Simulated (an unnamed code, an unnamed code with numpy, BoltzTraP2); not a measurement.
# Carriers in CdS (Greenockite), part 2 of 3

Wanted: the gap, valleys, effective masses and constant-relaxation-time transport of CdS (Greenockite).

unnamed code; DFT LDA, scalar-relativistic, plane waves, PAW; PAW set soft_1.

So far, gap on the ground-state mesh (eV): step 2 (a first look on a coarse mesh) 0.910; step 3 (relaxing the atoms, k-mesh 9×9×4, smearing width 0.02 eV) 0.916.

The database entry behind the starting cell differs from later determinations by our own check (about 0.35 % long), so it need not match the best structure at ambient conditions.

## 5. Curvature at the band edges

The curvature is taken from levels at small steps around each extremum, in 13 directions and at two step lengths.

Contents of input.yaml:

```yaml
crystal:
  lattice:
    - [4.1499997542, 0.0, 0.0]
    - [-2.0749998771, 3.5940052129, 0.0]
    - [0.0, 0.0, 6.737]
  atoms:
    - { symbol: Cd, position: [0.3333333333, 0.6666666667, -0.0010099731] }
    - { symbol: Cd, position: [0.6666666667, 0.3333333333, 0.4989900269] }
    - { symbol: S, position: [0.3333333333, 0.6666666667, 0.3760099731] }
    - { symbol: S, position: [0.6666666667, 0.3333333333, 0.8760099731] }
kpoints:
  mp_grid: { grid: [9, 9, 4] }
hamiltonian:
  xc: lda
  pseudopotentials: { kind: paw, paw: { folder: soft_1 }, xc_functional: pbe }
scf:
  occupations: { method: gaussian, width: 0.01 }
  n_extra_bands: 10
output:
  eigenvalues: true
  eigenstates:
    kpoints:
      - [0.0, 0.0, 0.0]
      - [0.005283944, -0.002641972, 0.0]
      - [0.0, 0.00457603, 0.0]
      - [0.0, 0.0, 0.008577815]
      - [0.003736312, 0.001367585, 0.0]
      - [0.003736312, -0.005103898, 0.0]
      - [0.003736312, -0.001868156, 0.006065431]
      - [0.003736312, -0.001868156, -0.006065431]
      [... 98 more points cut here ...]
checkpoint:
  read: start.run
  write: ck
  compress: false
  write_wavefunctions: false
  write_every: 100000
```

Command:

```
> dft run input.yaml --threads 4 --pin off --max-ram 9216MiB --backend cpu --events-out ev --progress --plain --runs-dir out
```

Numbers of over 12 decimals in the logs are rounded to 6 here.

Log:

```text
[...]
Crystal: 4 atoms, lattice volume = 100.483 Å³
Basis set: ecut = 420 eV, 1973 PW (Γ)
Bands: 36, of which v1, the nominal top of the filled ones, is band 26 counted from 1 (25 counted from 0)
Symmetry: 12 space group operations
[...]
k-points: 36 of 324 (time reversal used)
[...]
SCF iter   3: F=-17977.356345 eV  HF=-17977.356345 eV  |F-HF|=8.66e-10  |Δ(HF+E_count)|=  9.17e-10  Δρ=1.02e-6  dr2=9.77e-10  ethr=6.89e-12  ⟨swp⟩=1.0  Hψ=3363  notcnv=0
SCF 1 converged in 3 iterations: F = -17977.356345 eV  dr2 = 9.77e-10
[...]
SCF converged after 3 iterations
Free energy (F): -17977.356345 eV
[...]
Internal energy: -17977.356345 eV  (E = F + TS)
E sigma→0 (E₀):  -17977.356345 eV
Fermi energy:    6.902747 eV
[...]
--- Band table (eV; the first three rows and the last of 36) ---
  k-point 0: bands = [... 22 lower, 5.6828, 6.4051, 6.4448, 6.4448, 7.3607, 8.9669, 12.7126, 12.7126, ... 6 higher]
  k-point 1: bands = [... 22 lower, 5.7878, 5.7878, 6.3259, 6.3259, 8.3035, 9.0440, 12.5328, 12.7855, ... 6 higher]
  k-point 2: bands = [... 22 lower, 6.0500, 6.0500, 6.0500, 6.0500, 9.0419, 9.0419, 12.3867, 12.3867, ... 6 higher]
  k-point 35: bands = [... 22 lower, 3.9879, 3.9879, 5.3320, 5.3320, 10.6238, 10.6238, 12.3313, 12.3313, ... 6 higher]
```

Elapsed: 23 s, on 4 threads of Arm Neoverse N1, shared host; peak memory 0.46 GiB.

Numbers from this step:

```yaml
gap: 0.9159 eV
least_direct_gap_at_the_extrema: 0.9159 eV
```

Principal masses from central differences at 0.008 and 0.03 1/Å; none where several bands meet, where no mass tensor could be fitted or where the gap at the point is too small for a parabola. Band extrema:

| band | point | k1 | k2 | k3 | valleys in the zone | degeneracy | E - E_VBM (eV) | direct gap there (eV) | m1 (m_e) | m2 (m_e) | m3 (m_e) | DOS mass of one valley (m_e) | conductivity mass (m_e) | non-parabolicity (1/eV) |
| --- | --- | --- | --- | --- | --- | --- | --- | --- | --- | --- | --- | --- | --- | --- |
| conduction | Γ | 0 | 0 | 0 | 1 | 1 | 0.9159 | 0.9159 | 0.0986 | 0.104 | 0.104 | 0.102 | 0.102 | 1.1 |
| valence | Γ | 0 | 0 | 0 | 1 | 2 | 0 | 0.9159 | - | - | - | - | - | - |

Cartesian directions of the cell. Directional masses, by row:

| band | point | branch from the edge | offset from the edge (eV) | m along 100 (m_e) | m along 010 (m_e) | m along 001 (m_e) | m along 110 (m_e) | m along 101 (m_e) | m along 011 (m_e) | m along 111 (m_e) |
| --- | --- | --- | --- | --- | --- | --- | --- | --- | --- | --- |
| conduction | Γ | 1 | 0 | 0.104 | 0.104 | 0.0986 | 0.104 | 0.101 | 0.101 | 0.102 |
| valence | Γ | 1 | 0 | 1.58 | 1.58 | 1.64 | 1.58 | 1.61 | 1.61 | 1.6 |
| valence | Γ | 2 | 0 | 0.105 | 0.105 | 1.64 | 0.105 | 0.202 | 0.203 | 0.156 |
| valence | Γ | 3 | 0.0397 | 0.723 | 0.723 | 0.0959 | 0.722 | 0.174 | 0.174 | 0.241 |

Band alignment, in eV, zero at the valence-band maximum:

|  | energy (eV) |
| --- | --- |
| conduction Γ | 0.92 |
| valence Γ | 0.00 |
| valence Γ | 0.00 |
| valence Γ | -0.04 |

The refined gap is 0.916 eV, within a few meV of the value on the ground-state mesh.

## 6. Transport from the interpolated bands

The bands are interpolated by star functions and summed on a fine mesh. With rigid bands and one relaxation time τ, the Seebeck coefficient is free of τ and the conductivities scale with it.

This step: DFT LDA, scalar-relativistic, plane waves, PAW; PAW set soft_1 (unnamed code with numpy post-processing).

This step gave:

```yaml
hole_density_of_states_mass_at_300_k: 1.94 m_e, all valleys
electron_density_of_states_mass_at_300_k: 0.11 m_e, all valleys; rough where light
gap_used: 0.9159 eV
```

Rigid bands, constant relaxation time; rows that the mesh does not resolve are left out; y agrees with x. Transport, by row, the first 40 of 45 rows:

| T (K) | doping (cm^-3, + holes) | mu - E_VBM (eV) | S x (uV/K) | S z (uV/K) | sigma/tau x (1/(Ω m s)) | sigma/tau z (1/(Ω m s)) | kappa_e/tau x (W/(m K s)) | kappa_e/tau z (W/(m K s)) | S² sigma/tau x (W/(m K² s)) | S² sigma/tau z (W/(m K² s)) | R_H, B along z (cm³/C) | Lorenz number (1e-8 V²/K²) | conductivity mass (m_e) | minority/majority carriers | mean S with tau ~ 1/DOS (uV/K) |
| --- | --- | --- | --- | --- | --- | --- | --- | --- | --- | --- | --- | --- | --- | --- | --- |
| 300 | -1.00e21 | 2.25 | -8.5 | -7.6 | 5.77e19 | 6.12e19 | 4.21e14 | 4.48e14 | 4.19e9 | 3.55e9 | -0.00625 | 2.43 | 0.479 | 1.10e-39 | 3.2 |
| 300 | -3.00e20 | 1.731 | -14 | -13.8 | 2.68e19 | 2.94e19 | 1.96e14 | 2.14e14 | 5.28e9 | 5.62e9 | -0.0209 | 2.43 | 0.305 | 1.90e-30 | 0.1 |
| 300 | -1.00e20 | 1.405 | -21.7 | -22.4 | 1.25e19 | 1.35e19 | 9.07e13 | 9.76e13 | 5.91e9 | 6.79e9 | -0.0625 | 2.41 | 0.219 | 1.70e-24 | -2.3 |
| 300 | -3.00e19 | 1.177 | -40.7 | -40.9 | 4.99e18 | 5.37e18 | 3.54e13 | 3.79e13 | 8.27e9 | 9.00e9 | -0.209 | 2.36 | 0.165 | 3.80e-20 | -20.9 |
| 300 | -1.00e19 | 1.052 | -73.5 | -73.9 | 1.99e18 | 2.12e18 | 1.33e13 | 1.42e13 | 1.08e10 | 1.16e10 | -0.626 | 2.23 | 0.138 | 1.40e-17 | -40.1 |
| 300 | -1.00e18 | 0.9276 | -215.3 | -214.6 | 2.30e17 | 2.47e17 | 1.32e12 | 1.41e12 | 1.07e10 | 1.14e10 | -6.29 | 1.91 | 0.12 | 1.80e-14 | -157 |
| 300 | -1.00e17 | 0.8598 | -405.1 | -405.1 | 2.35e16 | 2.52e16 | 1.30e11 | 1.38e11 | 3.85e9 | 4.13e9 | -63 | 1.84 | 0.117 | 2.40e-12 | -339 |
| 300 | 1.00e17 | 0.1684 | 776 | 798.2 | 2.46e15 | 1.84e15 | 1.43e10 | 1.19e10 | 1.48e9 | 1.17e9 | 87.4 | 1.99 | 1.25 | 2.50e-12 | 723.1 |
| 300 | 1.00e18 | 0.1088 | 577.8 | 599.9 | 2.46e16 | 1.84e16 | 1.43e11 | 1.19e11 | 8.20e9 | 6.61e9 | 8.74 | 1.99 | 1.25 | 2.50e-14 | 524.9 |
| 300 | 3.00e18 | 0.0801 | 483.4 | 505.5 | 7.36e16 | 5.52e16 | 4.28e11 | 3.56e11 | 1.72e10 | 1.41e10 | 2.91 | 2 | 1.25 | 2.80e-15 | 430.7 |
| 300 | 1.00e19 | 0.0481 | 380.7 | 402.9 | 2.45e17 | 1.84e17 | 1.43e12 | 1.19e12 | 3.55e10 | 2.99e10 | 0.874 | 2.01 | 1.25 | 2.40e-16 | 328.5 |
| 300 | 3.00e19 | 0.0172 | 289.1 | 311.2 | 7.29e17 | 5.57e17 | 4.33e12 | 3.60e12 | 6.10e10 | 5.39e10 | 0.292 | 2.03 | 1.26 | 2.40e-17 | 238.3 |
| 300 | 1.00e20 | -0.0224 | 195.6 | 216.3 | 2.37e18 | 1.90e18 | 1.47e13 | 1.23e13 | 9.08e10 | 8.90e10 | 0.0885 | 2.09 | 1.27 | 1.60e-18 | 149.2 |
| 300 | 3.00e20 | -0.0724 | 125.1 | 138.9 | 6.83e18 | 6.06e18 | 4.47e13 | 3.88e13 | 1.07e11 | 1.17e11 | 0.0308 | 2.17 | 1.29 | 7.60e-20 | 88.5 |
| 300 | 1.00e21 | -0.166 | 67.2 | 70 | 2.23e19 | 2.16e19 | 1.52e14 | 1.48e14 | 1.00e11 | 1.06e11 | 0.00973 | 2.27 | 1.28 | 6.10e-22 | 44.1 |
| 600 | -3.00e20 | 1.725 | -27.5 | -27.9 | 2.66e19 | 2.91e19 | 3.86e14 | 4.21e14 | 2.02e10 | 2.27e10 | -0.021 | 2.41 | 0.308 | 2.30e-15 | -0.4 |
| 600 | -1.00e20 | 1.397 | -44.4 | -44.9 | 1.23e19 | 1.33e19 | 1.75e14 | 1.89e14 | 2.43e10 | 2.68e10 | -0.0631 | 2.36 | 0.223 | 3.80e-12 | -7 |
| 600 | -3.00e19 | 1.164 | -79.8 | -80.2 | 4.82e18 | 5.18e18 | 6.43e13 | 6.90e13 | 3.07e10 | 3.33e10 | -0.211 | 2.22 | 0.171 | 1.20e-9 | -40.5 |
| 600 | -1.00e19 | 1.032 | -135.1 | -135.7 | 1.87e18 | 2.00e18 | 2.29e13 | 2.45e13 | 3.41e10 | 3.67e10 | -0.634 | 2.04 | 0.148 | 4.50e-8 | -85 |
| 600 | -3.00e18 | 0.9353 | -218.9 | -219 | 6.04e17 | 6.45e17 | 6.91e12 | 7.44e12 | 2.90e10 | 3.10e10 | -2.12 | 1.91 | 0.137 | 9.70e-7 | -158.9 |
| 600 | -1.00e18 | 0.8675 | -306.8 | -306.8 | 2.06e17 | 2.21e17 | 2.30e12 | 2.47e12 | 1.94e10 | 2.08e10 | -6.36 | 1.86 | 0.133 | 1.10e-5 | -243.1 |
| 600 | -1.00e17 | 0.7434 | -501.6 | -501.6 | 2.09e16 | 2.24e16 | 2.36e11 | 2.53e11 | 5.27e9 | 5.63e9 | -63.5 | 1.88 | 0.132 | 0.0012 | -436.1 |
| 600 | 1.00e17 | 0.3951 | 857.8 | 869.4 | 2.33e15 | 2.05e15 | 8.43e10 | 8.63e10 | 1.71e9 | 1.55e9 | 84.3 | 6.34 | 1.26 | 0.0012 | -10 |
| 600 | 1.00e18 | 0.276 | 680.5 | 696.7 | 2.30e16 | 2.02e16 | 2.73e11 | 2.44e11 | 1.06e10 | 9.81e9 | 9.25 | 1.99 | 1.28 | 1.20e-5 | 612.2 |
| 600 | 3.00e18 | 0.2191 | 586.1 | 602.4 | 6.89e16 | 6.06e16 | 8.04e11 | 7.15e11 | 2.37e10 | 2.20e10 | 3.09 | 1.95 | 1.28 | 1.30e-6 | 531 |
| 600 | 1.00e19 | 0.1562 | 482.8 | 498.9 | 2.30e17 | 2.02e17 | 2.67e12 | 2.38e12 | 5.35e10 | 5.04e10 | 0.927 | 1.95 | 1.28 | 1.20e-7 | 429.3 |
| 600 | 3.00e19 | 0.0978 | 389.2 | 404.9 | 6.87e17 | 6.09e17 | 8.02e12 | 7.16e12 | 1.04e11 | 9.98e10 | 0.31 | 1.95 | 1.28 | 1.30e-8 | 336.5 |
| 600 | 1.00e20 | 0.0301 | 289 | 303.3 | 2.28e18 | 2.05e18 | 2.68e13 | 2.41e13 | 1.90e11 | 1.88e11 | 0.0935 | 1.96 | 1.28 | 1.00e-9 | 238.3 |
| 600 | 3.00e20 | -0.0418 | 203.2 | 214.1 | 6.74e18 | 6.27e18 | 8.09e13 | 7.45e13 | 2.78e11 | 2.87e11 | 0.0316 | 2 | 1.28 | 8.60e-11 | 157.5 |
| 600 | 1.00e21 | -0.1519 | 121.3 | 126.5 | 2.20e19 | 2.16e19 | 2.77e14 | 2.69e14 | 3.24e11 | 3.45e11 | 0.00975 | 2.09 | 1.29 | 3.10e-12 | 85.2 |
| 900 | -3.00e20 | 1.714 | -41.2 | -41.6 | 2.63e19 | 2.88e19 | 5.62e14 | 6.11e14 | 4.47e10 | 4.98e10 | -0.0212 | 2.37 | 0.311 | 3.40e-10 | -1.1 |
| 900 | -1.00e20 | 1.383 | -66.6 | -67.2 | 1.20e19 | 1.30e19 | 2.47e14 | 2.68e14 | 5.33e10 | 5.87e10 | -0.0639 | 2.29 | 0.228 | 7.30e-8 | -15.5 |
| 900 | -3.00e19 | 1.142 | -115.8 | -116.3 | 4.59e18 | 4.93e18 | 8.71e13 | 9.38e13 | 6.16e10 | 6.68e10 | -0.214 | 2.11 | 0.18 | 5.40e-6 | -62.5 |
| 900 | -1.00e19 | 0.9963 | -183.4 | -184 | 1.73e18 | 1.85e18 | 3.05e13 | 3.28e13 | 5.81e10 | 6.27e10 | -0.644 | 1.97 | 0.159 | 1.10e-4 | -124.2 |
| 900 | -3.00e18 | 0.8775 | -274.5 | -275 | 5.49e17 | 5.88e17 | 9.50e12 | 1.02e13 | 4.14e10 | 4.45e10 | -2.15 | 1.92 | 0.151 | 0.0016 | -210.6 |
| 900 | -1.00e18 | 0.7855 | -361.5 | -362.3 | 1.90e17 | 2.03e17 | 3.84e12 | 4.05e12 | 2.48e10 | 2.66e10 | -6.32 | 2.24 | 0.148 | 0.016 | -298.3 |
| 900 | -1.00e17 | 0.6523 | -429.5 | -438.5 | 3.77e16 | 4.01e16 | 4.24e12 | 4.13e12 | 6.96e9 | 7.71e9 | -30.1 | 12.1 | - | 0.47 | -440.9 |
| 900 | 1.00e17 | 0.5944 | -280.9 | -308.9 | 2.13e16 | 2.22e16 | 6.80e12 | 6.66e12 | 1.68e9 | 2.12e9 | -43.6 | 34.8 | - | 0.48 | -501.5 |
| 900 | 1.00e18 | 0.4645 | 557.2 | 544.4 | 2.58e16 | 2.46e16 | 5.76e12 | 6.10e12 | 8.02e9 | 7.30e9 | 1.35 | 25.7 | 1.13 | 0.017 | -530.3 |
| 900 | 3.00e18 | 0.3803 | 620.8 | 628.1 | 6.80e16 | 6.38e16 | 3.18e12 | 3.27e12 | 2.62e10 | 2.52e10 | 2.78 | 5.36 | 1.27 | 0.0019 | -120.4 |

Mean of the diagonal. Table of Seebeck coefficient by p-type doping:

| p-type doping (cm^-3) | 300 K (μV/K) | 600 K (μV/K) | 900 K (μV/K) |
| --- | --- | --- | --- |
| 1.0e17 | 783 | 862 | -290 |
| 1.0e18 | 585 | 686 | 553 |
| 3.0e18 | 491 | 592 | 623 |
| 1.0e19 | 388 | 488 | 542 |
| 3.0e19 | 296 | 394 | 450 |
| 1.0e20 | 202 | 294 | 348 |
| 3.0e20 | 130 | 207 | 257 |
| 1.0e21 | 68.1 | 123 | 165 |

The density of states by energy, zero at the valence-band maximum; read off at these points:

| energy (eV) | density of states (states/eV/cell) |
| --- | --- |
| -1.50 | 4.24 |
| -1.40 | 4.39 |
| -1.30 | 4.46 |
| -1.20 | 5.91 |
| -1.12 | 6.29 |
| -1.10 | 6.25 |
| -1.00 | 5.52 |
| -0.90 | 4.55 |
| -0.80 | 4.14 |
| -0.70 | 3.02 |
| -0.60 | 2.52 |
| -0.50 | 2.01 |
| -0.40 | 1.76 |
| -0.30 | 1.39 |
| -0.20 | 1.10 |
| -0.10 | 0.718 |
| 0.00 | 0.063 |
| 0.10 | 0 |
| 0.20 | 0 |
| 0.30 | 0 |
| 0.40 | 0 |
| 0.50 | 0 |
| 0.60 | 0 |
| 0.70 | 0 |
| 0.80 | 0 |
| 0.90 | 0 |
| 1.00 | 0.005 |
| 1.10 | 0.014 |
| 1.20 | 0.0260 |
| 1.30 | 0.024 |
| 1.40 | 0.0370 |
| 1.50 | 0.051 |
| 1.60 | 0.081 |
| 1.70 | 0.0760 |
| 1.80 | 0.084 |
| 1.90 | 0.108 |
| 2.00 | 0.148 |
| 2.10 | 0.177 |
| 2.20 | 0.185 |
| 2.30 | 0.194 |
| 2.40 | 0.242 |

The hot, lightly doped rows show conduction by both carriers. Its onset is set by the gap, which a semilocal level does not get right.

Settings: bands on 18×18×10 points, 1433 star functions (5 a point), sums on 108×108×60; no shift of the gap.

The thermal density-of-states mass of electrons, 0.11 mₑ, agrees with 0.10 mₑ from the curvature and the valley count.

## 7. BoltzTraP2

BoltzTraP2 reads the same dense bands, as an independent check.

This step: DFT LDA, scalar-relativistic, plane waves, PAW; PAW set soft_1; rigid bands, constant relaxation time (BoltzTraP2 26.3.1).

Command:

```
> btp2 -vv -n 4 interpolate -m 8 -e -0.1 -E 0.1 boltztrap.boltztrap
> btp2 -vv -n 4 integrate interpolation.bt2 250:800:250
```

Log:

```text
[... loader messages cut ...]
INFO    │ successfully loaded a VASP calculation
INFO    │ Fermi energy: 0.253671
INFO    │ Number of independent second-order linear response tensors: 2
INFO    │ Nvalence (before BANDANA) = 52.0
INFO    │ BANDANA output
INFO    │ 21 0.082726 0.209480 True
INFO    │ 22 0.121920 0.222332 True
INFO    │ 23 0.146554 0.235383 True
INFO    │ 24 0.168502 0.236840 True
INFO    │ 25 0.174223 0.236840 True
INFO    │ 26 0.270499 0.409196 True
INFO    │ 27 0.329527 0.416925 True
INFO    │ Nvalence (after BANDANA chops off low and high lying bands) = 10.0
INFO    │ there are 222 irreducible k points in the input
INFO    │ 1776 irreducible k points have been requested
INFO    │ 24 unique rotations
INFO    │ 42624 total k points in the sphere
INFO    │ 2097 irreducible k points have been generated
INFO    │ the interpolation took 0.594 s
INFO    │ about to save the results to <dir>
INFO    │ saving the results took 0.17 s
INFO    │ successfully loaded a BT2 calculation
INFO    │ Fermi energy: 0.253671
INFO    │ sucessfully loaded interpolation.bt2
INFO    │ rebuilding the bands took 0.933 s
INFO    │ computing the DOS took 0.594 s
INFO    │ smoothing the DOS took 0.000983 s
INFO    │ Temperatures: [250. 500. 750.]
INFO    │ Fermi level from DFT: 0.253671
INFO    │ Refined Fermi level: 0.253494
INFO    │ Intrinsic chemical potential for each T: [0.25349448 0.25349448 0.25349448]
INFO    │ Chemical potentials: [0.10490341 0.10529913 0.10569484 0.10609056 0.10648627 0.10688199
INFO    │  ...
INFO    │ computing the FD moments took 0.43 s
INFO    │ trace output file: interpolation.trace
INFO    │ conductivity/seebeck output file: interpolation.condtens
INFO    │ Hall coefficient output file: interpolation.halltens
INFO    │ JSON output file: interpolation.btj
```

It took 16 s on 4 threads; peak memory 0.61 GiB; 9.8 s of CPU time.

(Continued in part 3 of 3.)

[Launcher and loader lines and one remark on files are left out of these logs.]

[Logs are printed without paths, hosts, clocks, repeated set-up lines and the standing remarks that a program may print on its own settings, such as how far it seeks lower states.]

[Hosts, paths, dates, database ids (printed as entryN), source tags and the programs' standing remarks are cut or masked in the printed files.]
